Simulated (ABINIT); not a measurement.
# BP: electron–phonon self-energy of the band edges in ABINIT

Aim: the zero-point and thermal shift of the gap of BP in non-adiabatic Allen–Heine–Cardona theory.

Program: ABINIT 10.8.3. Level of theory: DFT LDA, scalar-relativistic, plane waves, PseudoDojo norm-conserving pseudopotentials. Results are calculated unless marked as measured.

This is a report of a sequence of runs, with most program output left out.

### Step 1. The starting structure

Symmetry: P6_3mc, No. 186, hexagonal system. Conventional cell: a = 3.188 Å, b = 3.188 Å, c = 5.290 Å, α = 90.00°, β = 90.00°, γ = 120.00°. Nearest to B lie 4 P at 1.96 to 1.98 Å. P has 4 B at 1.96 to 1.98 Å nearest. Farther neighbours are not listed.

### Step 2. Relaxation

Gaps and masses hang on the geometry, which is therefore relaxed at this level first.

File relax.abi:

```
# relaxation
ionmov 2
optcell 2
ecutsm 0.5
dilatmx 1.08
ntime 40
tolmxf 2.0d-06
tolvrs 1.0d-14
prtwf 0
prtden 0
chksymtnons 0

# basis, mesh and filling
ecut 38.0
ngkpt 6 6 4
nshiftk 1
shiftk 0.0 0.0 0.0
istwfk *1
occopt 1
nband 8
nstep 100
diemac 9.0
prtebands 0
prtgsr 0

# cell and atoms
acell 3*1.0 Angstrom
rprim 
    3.18831564 0.0 0.0
    -1.59415782 2.76116234 0.0
    0.0 0.0 5.29007353
ntypat 2
znucl 5 15
natom 4
typat 1 1 2 2
xred 
    0.66666667 0.33333333 0.50040734
    0.33333333 0.66666667 0.00040734
    0.66666667 0.33333333 0.87459266
    0.33333333 0.66666667 0.37459266
pp_dirpath "./pseudo"
pseudos "B.upf, P.upf"
```

Started as:

```bash
OMP_NUM_THREADS=1 mpirun -n 4 abinit relax.abi > relax.log
```

The job ended after 49 s (4 MPI ranks of Arm Neoverse V1, shared host; peak memory 0.09 GiB).

Relaxation path:

```tsv
step	energy less that of the first step (eV)	largest force (eV/Å)	volume (Å³)
1	0.0000	0.0212	46.57
2	-0.0164	0.0080	45.87
3	-0.0216	0.0029	45.18
4	-0.0217	0.0015	45.20
5	-0.0217	0.0009	45.20
6	-0.0217	0.0000	45.20
7	-0.0217	0.0000	45.20
8	-0.0217	0.0000	45.20
```

```tsv
conventional cell, symmetrised	before	after	change
a (Å)	3.188	3.158	-1.0 %
b (Å)	3.188	3.158	-1.0 %
c (Å)	5.290	5.235	-1.0 %
volume (Å³/atom)	11.64	11.30	-2.9 %
```

Final coordinates:

```xyz
4
Lattice="3.1576 0.0000 0.0000 -1.5788 2.7346 0.0000 0.0000 0.0000 5.2350" Properties=species:S:1:pos:R:3 pbc="T T T"
B     1.5788    0.9115    2.6193
B     0.0000    1.8230    0.0018
P     1.5788    0.9115    4.5788
P     0.0000    1.8230    1.9613
```

Numbers from this step:

| Property | Result |
| --- | --- |
| free energy | -541.2287 eV |
| volume per atom | 11.30 Å³ |
| pressure | 2.84e-6 GPa |

The cell shrank by 2.9 % in volume.

### Step 3. Ground state

The ground state, with its potential written out for the Sternheimer part of the self-energy.

File gs.abi:

```
# ground state
tolvrs 1.0d-16
prtden 1
prtwf 1

# basis, mesh and filling
ecut 38.0
ngkpt 8 8 4
nshiftk 1
shiftk 0.0 0.0 0.0
istwfk *1
occopt 1
nband 8
nstep 100
diemac 9.0
prtebands 0
prtgsr 0

# cell and atoms
acell 3*1.0 Angstrom
rprim 
    3.157600209 0.0 0.0
    -1.578800105 2.734561996 0.0
    0.0 0.0 5.23498614
ntypat 2
znucl 5 15
natom 4
typat 1 1 2 2
xred 
    0.6666666667 0.3333333333 0.5003498724
    0.3333333333 0.6666666667 0.0003498724
    0.6666666667 0.3333333333 0.8746501276
    0.3333333333 0.6666666667 0.3746501276
pp_dirpath "./pseudo"
pseudos "B.upf, P.upf"

prtpot 1
```

Started as:

```bash
OMP_NUM_THREADS=1 mpirun -n 4 abinit gs.abi > gs.log
```

Elapsed: 10 s, on 4 MPI ranks; peak memory 0.08 GiB.

Numbers from this step:

```
free energy : -541.2479 eV
pressure    : -0.1258 GPa
```

The run ends at a pressure of -0.13 GPa, with forces up to 0.011 eV/Å.

### Step 4. Phonons and first-order potentials

Phonons and first-order potentials on the 4×4×2 mesh, with the field response for the long-range dipole terms.

File dfpt.abi:

```
ndtset 9

# common to the responses
getwfk_filepath "gso_WFK"
nqpt 1
kptopt 3
rfphon 1
rfatpol 1 4
rfdir 1 1 1
tolvrs 1.0d-08
prtpot 1
prtwf 0
prepgkk 0

# d/dk
qpt1 0.0 0.0 0.0
kptopt1 2
rfphon1 0
rfelfd1 2
iscf1 -3
tolvrs1 0.0
tolwfr1 1.0d-18
prtwf1 1
prtpot1 0

# zone centre: displacements and field
qpt2 0.0 0.0 0.0
kptopt2 2
rfelfd2 3
getddk2 1

# the other wavevectors
qpt3 0.25 0.0 0.0
qpt4 0.5 0.0 0.0
qpt5 0.25 0.25 0.0
qpt6 0.0 0.0 0.5
qpt7 0.25 0.0 0.5
qpt8 0.5 0.0 0.5
qpt9 0.25 0.25 0.5
getwfq_filepath3 "gso_WFK"
getwfq_filepath4 "gso_WFK"
getwfq_filepath5 "gso_WFK"
getwfq_filepath6 "gso_WFK"
getwfq_filepath7 "gso_WFK"
getwfq_filepath8 "gso_WFK"
getwfq_filepath9 "gso_WFK"

# basis, mesh and filling
ecut 38.0
ngkpt 8 8 4
nshiftk 1
shiftk 0.0 0.0 0.0
istwfk *1
occopt 1
nband 8
nstep 100
diemac 9.0
prtebands 0
prtgsr 0

# cell and atoms
acell 3*1.0 Angstrom
rprim 
    3.157600209 0.0 0.0
    -1.578800105 2.734561996 0.0
    0.0 0.0 5.23498614
ntypat 2
znucl 5 15
natom 4
typat 1 1 2 2
xred 
    0.6666666667 0.3333333333 0.5003498724
    0.3333333333 0.6666666667 0.0003498724
    0.6666666667 0.3333333333 0.8746501276
    0.3333333333 0.6666666667 0.3746501276
pp_dirpath "./pseudo"
pseudos "B.upf, P.upf"
```

Started as:

```bash
OMP_NUM_THREADS=1 mpirun -n 4 abinit dfpt.abi > dfpt.log
```

Elapsed: 34 min, on 4 MPI ranks; peak memory 0.19 GiB; 2.2 h of CPU time.

ε∞:

```
9.25 0.00 0.00
0.00 9.25 0.00
0.00 0.00 9.35
```

The principal values of the ε∞ are 9.25, 9.25 and 9.35.

### Step 5. Bands for the sum, k-mesh 4×4×2

The sum over wavevectors needs wavefunctions at k + q, with a few empty bands.

File nscf4_18.abi:

```
# bands on the mesh of the sum
iscf -2
getden_filepath "gso_DEN"
tolwfr 1.0d-16
nbdbuf 4
prtwf 1

# basis, mesh and filling
ecut 38.0
ngkpt 4 4 2
nshiftk 1
shiftk 0.0 0.0 0.0
istwfk *1
occopt 1
nband 22
nstep 100
diemac 9.0
prtebands 0
prtgsr 0

# cell and atoms
acell 3*1.0 Angstrom
rprim 
    3.157600209 0.0 0.0
    -1.578800105 2.734561996 0.0
    0.0 0.0 5.23498614
ntypat 2
znucl 5 15
natom 4
typat 1 1 2 2
xred 
    0.6666666667 0.3333333333 0.5003498724
    0.3333333333 0.6666666667 0.0003498724
    0.6666666667 0.3333333333 0.8746501276
    0.3333333333 0.6666666667 0.3746501276
pp_dirpath "./pseudo"
pseudos "B.upf, P.upf"
```

Started as:

```bash
OMP_NUM_THREADS=1 mpirun -n 4 abinit nscf4_18.abi > nscf4_18.log
```

Elapsed: 6.2 s, on 4 MPI ranks; peak memory 0.07 GiB; 25 s of CPU time.

This step gave:

| Property | Result |
| --- | --- |
| gap on the mesh of this run | 1.087 eV |

### Step 6. Self-energy, k-mesh 4×4×2, fine mesh 4×4×2

The Fan–Migdal and Debye–Waller terms at the band edges. High empty bands enter by the Sternheimer equation, and the divergence of polar coupling at the zone centre is integrated analytically.

File eph_q4.abi:

```
# electron-phonon self-energy
optdriver 7
eph_task 4
getddb_filepath "merged_DDB"
getdvdb_filepath "merged_DVDB"
getwfk_filepath "nscf4_18o_WFK"
getpot_filepath "gso_POT"
ddb_ngqpt 4 4 2
eph_ngqpt_fine 4 4 2
eph_stern 1
eph_intmeth 1
zcut 0.01 eV
tmesh 0.0 100.0 9
gw_qprange 0
symsigma 1
eph_frohl_ntheta 12
nfreqsp 241
freqspmax 2.4 eV
prtphdos 0
mixprec 1
boxcutmin 1.1
tolwfr 1.0d-14

# basis, mesh and filling
ecut 38.0
ngkpt 4 4 2
nshiftk 1
shiftk 0.0 0.0 0.0
istwfk *1
occopt 1
nband 18
nstep 100
diemac 9.0
prtebands 0
prtgsr 0

# cell and atoms
acell 3*1.0 Angstrom
rprim 
    3.157600209 0.0 0.0
    -1.578800105 2.734561996 0.0
    0.0 0.0 5.23498614
ntypat 2
znucl 5 15
natom 4
typat 1 1 2 2
xred 
    0.6666666667 0.3333333333 0.5003498724
    0.3333333333 0.6666666667 0.0003498724
    0.6666666667 0.3333333333 0.8746501276
    0.3333333333 0.6666666667 0.3746501276
pp_dirpath "./pseudo"
pseudos "B.upf, P.upf"
```

File mrgddb.in:

```
merged_DDB
merged
8
dfpto_DS2_DDB
dfpto_DS3_DDB
dfpto_DS4_DDB
dfpto_DS5_DDB
dfpto_DS6_DDB
dfpto_DS7_DDB
dfpto_DS8_DDB
dfpto_DS9_DDB
```

File mrgdv.in:

```
merged_DVDB
merged
40
dfpto_DS2_POT1
dfpto_DS2_POT3
dfpto_DS2_POT7
dfpto_DS2_POT9
dfpto_DS3_POT1
dfpto_DS3_POT2
dfpto_DS3_POT3
dfpto_DS3_POT7
dfpto_DS3_POT8
dfpto_DS3_POT9
dfpto_DS4_POT1
dfpto_DS4_POT2
dfpto_DS4_POT3
dfpto_DS4_POT7
dfpto_DS4_POT8
dfpto_DS4_POT9
dfpto_DS5_POT1
dfpto_DS5_POT3
dfpto_DS5_POT7
dfpto_DS5_POT9
dfpto_DS6_POT1
dfpto_DS6_POT3
dfpto_DS6_POT7
dfpto_DS6_POT9
dfpto_DS7_POT1
dfpto_DS7_POT2
dfpto_DS7_POT3
dfpto_DS7_POT7
dfpto_DS7_POT8
dfpto_DS7_POT9
dfpto_DS8_POT1
dfpto_DS8_POT2
dfpto_DS8_POT3
dfpto_DS8_POT7
dfpto_DS8_POT8
dfpto_DS8_POT9
dfpto_DS9_POT1
dfpto_DS9_POT3
dfpto_DS9_POT7
dfpto_DS9_POT9
```

Started as:

```bash
OMP_NUM_THREADS=1 mpirun -n 4 abinit eph_q4.abi > eph_q4.log
```

Wall time 7.5 s (4 MPI ranks); peak memory 0.1 GiB.

Bands 1 to 8 are filled; E_QP and Z are left blank where the level sits near a pole and the linearised equation fails. Self energy, by row:

```tsv
T (K)	k1	k2	k3	band	E_KS (eV)	E_QP (eV)	E_QP - E_KS (eV)	Re Sigma(E_KS) (eV)	Im Sigma(E_KS) (eV)	Z	Fan-Migdal (eV)	Debye-Waller (eV)
0	0	0	0	7	7.965	7.993	0.028	0.042	0	0.667	-0.788	0.83
0	0	0	0	8	7.965	7.993	0.028	0.042	0	0.667	-0.788	0.83
0	0	0	0	9	10.71	-	-	0.116	-0.143	-	-0.258	0.374
0	0	0	0	10	10.71	-	-	0.116	-0.143	-	-0.258	0.374
300	0	0	0	7	7.965	7.993	0.028	0.045	-0.001	0.63	-1.067	1.112
300	0	0	0	8	7.965	7.993	0.028	0.045	-0.001	0.63	-1.067	1.112
300	0	0	0	9	10.71	-	-	0.138	-0.149	-	-0.387	0.525
300	0	0	0	10	10.71	-	-	0.138	-0.149	-	-0.387	0.525
600	0	0	0	7	7.965	7.997	0.032	0.059	-0.001	0.544	-1.692	1.752
600	0	0	0	8	7.965	7.997	0.032	0.059	-0.001	0.544	-1.692	1.752
600	0	0	0	9	10.71	-	-	0.194	-0.177	-	-0.658	0.851
600	0	0	0	10	10.71	-	-	0.194	-0.177	-	-0.658	0.851
0	0.5	0	0	8	5.856	5.869	0.014	0.025	-0.007	0.549	-0.611	0.636
0	0.5	0	0	9	9.052	9	-0.052	-0.066	-0.002	0.791	-0.235	0.169
300	0.5	0	0	8	5.856	5.878	0.022	0.033	-0.013	0.665	-0.824	0.857
300	0.5	0	0	9	9.052	8.997	-0.055	-0.073	-0.003	0.756	-0.313	0.24
600	0.5	0	0	8	5.856	-	-	0.046	-0.033	-	-1.308	1.355
600	0.5	0	0	9	9.052	8.987	-0.065	-0.097	-0.005	0.667	-0.491	0.394
```

Non-adiabatic Allen-Heine-Cardona theory, fixed cell. Table of shift of the fundamental gap, on the mass shell by temperature:

```tsv
temperature (K)	shift of the fundamental gap, on the mass shell (meV)
0	-108
100	-108
200	-110
300	-118
400	-129
500	-142
600	-156
700	-173
800	-189
```

### Step 7. Self-energy, k-mesh 8×8×4, fine mesh 8×8×4

A denser mesh for the sum, with the potentials interpolated from the coarse one.

eph_q8.abi, as its differences from eph_q4.abi of step 6:

```diff
@@ -5,6 +5,6 @@
 getdvdb_filepath "merged_DVDB"
-getwfk_filepath "nscf4_18o_WFK"
+getwfk_filepath "nscf8_18o_WFK"
 getpot_filepath "gso_POT"
 ddb_ngqpt 4 4 2
-eph_ngqpt_fine 4 4 2
+eph_ngqpt_fine 8 8 4
 eph_stern 1
@@ -25,3 +25,3 @@
 ecut 38.0
-ngkpt 4 4 2
+ngkpt 8 8 4
 nshiftk 1
```

Started as:

```bash
OMP_NUM_THREADS=1 mpirun -n 4 abinit eph_q8.abi > eph_q8.log
```

Elapsed: 26 s, on 4 MPI ranks; peak memory 0.12 GiB.

Bands 1 to 8 are filled; E_QP and Z are left blank where the level sits near a pole and the linearised equation fails. Self energy, by row:

```tsv
T (K)	k1	k2	k3	band	E_KS (eV)	E_QP (eV)	E_QP - E_KS (eV)	Re Sigma(E_KS) (eV)	Im Sigma(E_KS) (eV)	Z	Fan-Migdal (eV)	Debye-Waller (eV)
0	0	0	0	7	7.965	8.002	0.037	0.041	0	0.907	-0.805	0.846
0	0	0	0	8	7.965	8.002	0.037	0.041	0	0.907	-0.805	0.846
0	0	0	0	9	10.71	-	-	-0.074	-0.108	-	-0.456	0.382
0	0	0	0	10	10.71	-	-	-0.074	-0.108	-	-0.456	0.382
300	0	0	0	7	7.965	8.008	0.043	0.048	-0.001	0.887	-1.127	1.175
300	0	0	0	8	7.965	8.008	0.043	0.048	-0.001	0.887	-1.127	1.175
300	0	0	0	9	10.71	-	-	-0.068	-0.118	-	-0.624	0.557
300	0	0	0	10	10.71	-	-	-0.068	-0.118	-	-0.624	0.557
600	0	0	0	7	7.965	8.022	0.057	0.068	-0.001	0.838	-1.807	1.875
600	0	0	0	8	7.965	8.022	0.057	0.068	-0.001	0.838	-1.807	1.875
600	0	0	0	9	10.71	-	-	-0.061	-0.162	-	-0.976	0.914
600	0	0	0	10	10.71	-	-	-0.061	-0.162	-	-0.976	0.914
0	0.375	0.25	0	8	3.416	3.401	-0.016	-0.028	-0.02	0.558	-0.453	0.425
0	0.375	0.25	0	9	9.035	8.975	-0.059	-0.071	-0.002	0.831	-0.313	0.242
300	0.375	0.25	0	8	3.416	-	-	-0.02	-0.028	-	-0.618	0.597
300	0.375	0.25	0	9	9.035	8.97	-0.065	-0.083	-0.004	0.776	-0.428	0.345
600	0.375	0.25	0	8	3.416	-	-	-0.006	-0.049	-	-0.967	0.961
600	0.375	0.25	0	9	9.035	8.955	-0.08	-0.118	-0.007	0.678	-0.677	0.559
```

Non-adiabatic Allen-Heine-Cardona theory, fixed cell. Table of shift of the fundamental gap, on the mass shell by temperature:

```tsv
temperature (K)	shift of the fundamental gap, on the mass shell (meV)
0	-112
100	-114
200	-120
300	-131
400	-147
500	-166
600	-186
700	-208
800	-230
```

On the mass shell the zero-point shift moves by -4 meV from the mesh before. The band edge has moved to another point of the mesh, so part of the change comes from another state.

### Step 8. The electron–phonon self-energy, k-mesh 12×12×6, fine mesh 12×12×6

eph_q12.abi, as its differences from eph_q8.abi of step 7:

```diff
@@ -5,6 +5,6 @@
 getdvdb_filepath "merged_DVDB"
-getwfk_filepath "nscf8_18o_WFK"
+getwfk_filepath "nscf12_18o_WFK"
 getpot_filepath "gso_POT"
 ddb_ngqpt 4 4 2
-eph_ngqpt_fine 8 8 4
+eph_ngqpt_fine 12 12 6
 eph_stern 1
@@ -25,3 +25,3 @@
 ecut 38.0
-ngkpt 8 8 4
+ngkpt 12 12 6
 nshiftk 1
```

Started as:

```bash
OMP_NUM_THREADS=1 mpirun -n 4 abinit eph_q12.abi > eph_q12.log
```

Run time: 39 s. Hardware: 4 MPI ranks; peak memory 0.16 GiB.

Bands 1 to 8 are filled; E_QP and Z are left blank where the level sits near a pole and the linearised equation fails. Self energy, by row:

```tsv
T (K)	k1	k2	k3	band	E_KS (eV)	E_QP (eV)	E_QP - E_KS (eV)	Re Sigma(E_KS) (eV)	Im Sigma(E_KS) (eV)	Z	Fan-Migdal (eV)	Debye-Waller (eV)
0	0	0	0	7	7.965	8.004	0.039	0.042	-0.001	0.937	-0.807	0.849
0	0	0	0	8	7.965	8.004	0.039	0.042	-0.001	0.937	-0.807	0.849
0	0	0	0	9	10.71	-	-	0.016	-0.064	-	-0.368	0.384
0	0	0	0	10	10.71	-	-	0.016	-0.064	-	-0.368	0.384
300	0	0	0	7	7.965	8.011	0.046	0.05	-0.001	0.916	-1.149	1.2
300	0	0	0	8	7.965	8.011	0.046	0.05	-0.001	0.916	-1.149	1.2
300	0	0	0	9	10.71	-	-	0.014	-0.076	-	-0.555	0.569
300	0	0	0	10	10.71	-	-	0.014	-0.076	-	-0.555	0.569
600	0	0	0	7	7.965	8.029	0.064	0.073	-0.001	0.87	-1.851	1.925
600	0	0	0	8	7.965	8.029	0.064	0.073	-0.001	0.87	-1.851	1.925
600	0	0	0	9	10.71	-	-	0.001	-0.111	-	-0.938	0.939
600	0	0	0	10	10.71	-	-	0.001	-0.111	-	-0.938	0.939
0	0.3333	0.3333	0	8	3.011	-	-	-0.032	-0.054	-	-0.458	0.426
0	0.3333	0.3333	0	9	8.775	8.722	-0.053	-0.056	0	0.958	-0.277	0.222
300	0.3333	0.3333	0	8	3.011	2.975	-0.035	-0.038	-0.06	0.927	-0.646	0.608
300	0.3333	0.3333	0	9	8.775	8.712	-0.063	-0.066	-0.001	0.947	-0.389	0.323
600	0.3333	0.3333	0	8	3.011	2.974	-0.037	-0.053	-0.079	0.69	-1.035	0.982
600	0.3333	0.3333	0	9	8.775	8.685	-0.09	-0.098	-0.001	0.919	-0.625	0.527
```

Non-adiabatic Allen-Heine-Cardona theory, fixed cell. Table of shift of the fundamental gap, on the mass shell by temperature:

```tsv
temperature (K)	shift of the fundamental gap, on the mass shell (meV)
0	-98
100	-99
200	-105
300	-116
400	-133
500	-151
600	-171
700	-192
800	-215
```

On the mass shell the zero-point shift moves by +14 meV from the mesh before. The band edge has moved to another point of the mesh, so part of the change comes from another state.

### Step 9. Self-energy, k-mesh 16×16×8, fine mesh 16×16×8

eph_q16.abi, as its differences from eph_q12.abi of step 8:

```diff
@@ -5,6 +5,6 @@
 getdvdb_filepath "merged_DVDB"
-getwfk_filepath "nscf12_18o_WFK"
+getwfk_filepath "nscf16_18o_WFK"
 getpot_filepath "gso_POT"
 ddb_ngqpt 4 4 2
-eph_ngqpt_fine 12 12 6
+eph_ngqpt_fine 16 16 8
 eph_stern 1
@@ -25,3 +25,3 @@
 ecut 38.0
-ngkpt 12 12 6
+ngkpt 16 16 8
 nshiftk 1
```

Started as:

```bash
OMP_NUM_THREADS=1 mpirun -n 4 abinit eph_q16.abi > eph_q16.log
```

The job ended after 2.1 min (4 MPI ranks; peak memory 0.23 GiB).

Bands 1 to 8 are filled; E_QP and Z are left blank where the level sits near a pole and the linearised equation fails. Self energy, by row:

```tsv
T (K)	k1	k2	k3	band	E_KS (eV)	E_QP (eV)	E_QP - E_KS (eV)	Re Sigma(E_KS) (eV)	Im Sigma(E_KS) (eV)	Z	Fan-Migdal (eV)	Debye-Waller (eV)
0	0	0	0	7	7.965	8.005	0.04	0.042	-0.001	0.942	-0.808	0.851
0	0	0	0	8	7.965	8.005	0.04	0.042	-0.001	0.942	-0.808	0.851
0	0	0	0	9	10.71	-	-	-0.067	-0.09	-	-0.452	0.384
0	0	0	0	10	10.71	-	-	-0.067	-0.09	-	-0.452	0.384
300	0	0	0	7	7.965	8.012	0.047	0.051	-0.001	0.914	-1.161	1.213
300	0	0	0	8	7.965	8.012	0.047	0.051	-0.001	0.914	-1.161	1.213
300	0	0	0	9	10.71	-	-	-0.072	-0.11	-	-0.648	0.576
300	0	0	0	10	10.71	-	-	-0.072	-0.11	-	-0.648	0.576
600	0	0	0	7	7.965	8.029	0.064	0.076	-0.002	0.844	-1.874	1.95
600	0	0	0	8	7.965	8.029	0.064	0.076	-0.002	0.844	-1.874	1.95
600	0	0	0	9	10.71	-	-	-0.094	-0.161	-	-1.047	0.952
600	0	0	0	10	10.71	-	-	-0.094	-0.161	-	-1.047	0.952
0	0.3125	0.3125	0	8	3.105	-	-	-0.033	-0.064	-	-0.454	0.421
0	0.3125	0.3125	0	9	8.835	8.78	-0.055	-0.058	-0.001	0.952	-0.284	0.227
300	0.3125	0.3125	0	8	3.105	-	-	-0.031	-0.079	-	-0.628	0.597
300	0.3125	0.3125	0	9	8.835	8.77	-0.065	-0.069	-0.001	0.939	-0.402	0.333
600	0.3125	0.3125	0	8	3.105	-	-	-0.03	-0.119	-	-0.991	0.961
600	0.3125	0.3125	0	9	8.835	8.742	-0.093	-0.102	-0.002	0.906	-0.647	0.544
```

Non-adiabatic Allen-Heine-Cardona theory, fixed cell. Table of shift of the fundamental gap, on the mass shell by temperature:

```tsv
temperature (K)	shift of the fundamental gap, on the mass shell (meV)
0	-100
100	-101
200	-108
300	-120
400	-138
500	-157
600	-178
700	-201
800	-225
```

On the mass shell the zero-point shift moves by -2 meV from the mesh before. The band edge has moved to another point of the mesh, so part of the change comes from another state.

### Step 10. Bands for the sum, k-mesh 24×24×12

Against step 5, at the same geometry, the k-mesh changes.

nscf24_18.abi, as its differences from nscf4_18.abi of step 5:

```diff
@@ -9,3 +9,3 @@
 ecut 38.0
-ngkpt 4 4 2
+ngkpt 24 24 12
 nshiftk 1
```

The mesh is denser.

Started as:

```bash
OMP_NUM_THREADS=1 mpirun -n 4 abinit nscf24_18.abi > nscf24_18.log
```

Wall time 3.4 min (4 MPI ranks); peak memory 0.19 GiB; 13 min of CPU time.

Numbers from this step:

- gap on the mesh of this run: 0.8098 eV

Against step 5 (now k-mesh 24×24×12), the gap on the mesh of this run goes from 1.09 eV to 0.810 eV.

### Step 11. The electron–phonon self-energy, k-mesh 24×24×12, fine mesh 24×24×12

eph_q24.abi, as its differences from eph_q16.abi of step 9:

```diff
@@ -5,6 +5,6 @@
 getdvdb_filepath "merged_DVDB"
-getwfk_filepath "nscf16_18o_WFK"
+getwfk_filepath "nscf24_18o_WFK"
 getpot_filepath "gso_POT"
 ddb_ngqpt 4 4 2
-eph_ngqpt_fine 16 16 8
+eph_ngqpt_fine 24 24 12
 eph_stern 1
@@ -25,3 +25,3 @@
 ecut 38.0
-ngkpt 16 16 8
+ngkpt 24 24 12
 nshiftk 1
```

Started as:

```bash
OMP_NUM_THREADS=1 mpirun -n 4 abinit eph_q24.abi > eph_q24.log
```

The job ended after 3.5 min (4 MPI ranks; peak memory 0.5 GiB).

Bands 1 to 8 are filled; E_QP and Z are left blank where the level sits near a pole and the linearised equation fails. Self energy, by row:

```tsv
T (K)	k1	k2	k3	band	E_KS (eV)	E_QP (eV)	E_QP - E_KS (eV)	Re Sigma(E_KS) (eV)	Im Sigma(E_KS) (eV)	Z	Fan-Migdal (eV)	Debye-Waller (eV)
0	0	0	0	7	7.965	8.005	0.04	0.043	-0.001	0.943	-0.809	0.852
0	0	0	0	8	7.965	8.005	0.04	0.043	-0.001	0.943	-0.809	0.852
0	0	0	0	9	10.71	10.68	-0.024	-0.038	-0.077	0.635	-0.423	0.385
0	0	0	0	10	10.71	10.68	-0.024	-0.038	-0.077	0.635	-0.423	0.385
300	0	0	0	7	7.965	8.012	0.047	0.052	-0.001	0.908	-1.173	1.225
300	0	0	0	8	7.965	8.012	0.047	0.052	-0.001	0.908	-1.173	1.225
300	0	0	0	9	10.71	10.68	-0.026	-0.042	-0.092	0.608	-0.624	0.582
300	0	0	0	10	10.71	10.68	-0.026	-0.042	-0.092	0.608	-0.624	0.582
600	0	0	0	7	7.965	8.029	0.064	0.077	-0.002	0.835	-1.899	1.976
600	0	0	0	8	7.965	8.029	0.064	0.077	-0.002	0.835	-1.899	1.976
600	0	0	0	9	10.71	10.67	-0.037	-0.059	-0.138	0.636	-1.024	0.965
600	0	0	0	10	10.71	10.67	-0.037	-0.059	-0.138	0.636	-1.024	0.965
0	0.3333	0.3333	0	8	3.011	-	-	-0.021	-0.041	-	-0.449	0.427
0	0.3333	0.3333	0	9	8.775	8.723	-0.052	-0.054	0	0.962	-0.277	0.222
300	0.3333	0.3333	0	8	3.011	-	-	-0.026	-0.053	-	-0.647	0.621
300	0.3333	0.3333	0	9	8.775	8.712	-0.063	-0.067	-0.001	0.946	-0.397	0.33
600	0.3333	0.3333	0	8	3.011	2.972	-0.039	-0.039	-0.079	1.009	-1.047	1.008
600	0.3333	0.3333	0	9	8.775	8.686	-0.089	-0.099	-0.001	0.904	-0.64	0.542
```

Non-adiabatic Allen-Heine-Cardona theory, fixed cell. Shift of the fundamental gap, on the mass shell against temperature:

```tsv
temperature (K)	shift of the fundamental gap, on the mass shell (meV)
0	-97
100	-100
200	-107
300	-119
400	-135
500	-155
600	-176
700	-197
800	-220
```

On the mass shell the zero-point shift moves by +3 meV from the mesh before. The band edge has moved to another point of the mesh, so part of the change comes from another state.

(Part 1 of 2 ends here.)

[Launcher and loader lines and one remark on files are left out of these logs.]

[Logs are printed without paths, hosts, clocks, repeated set-up lines and the standing remarks that a program may print on its own settings, such as how far it seeks lower states.]

[Hosts, paths, dates, database ids (printed as entryN), source tags and the programs' standing remarks are cut or masked in the printed files.]
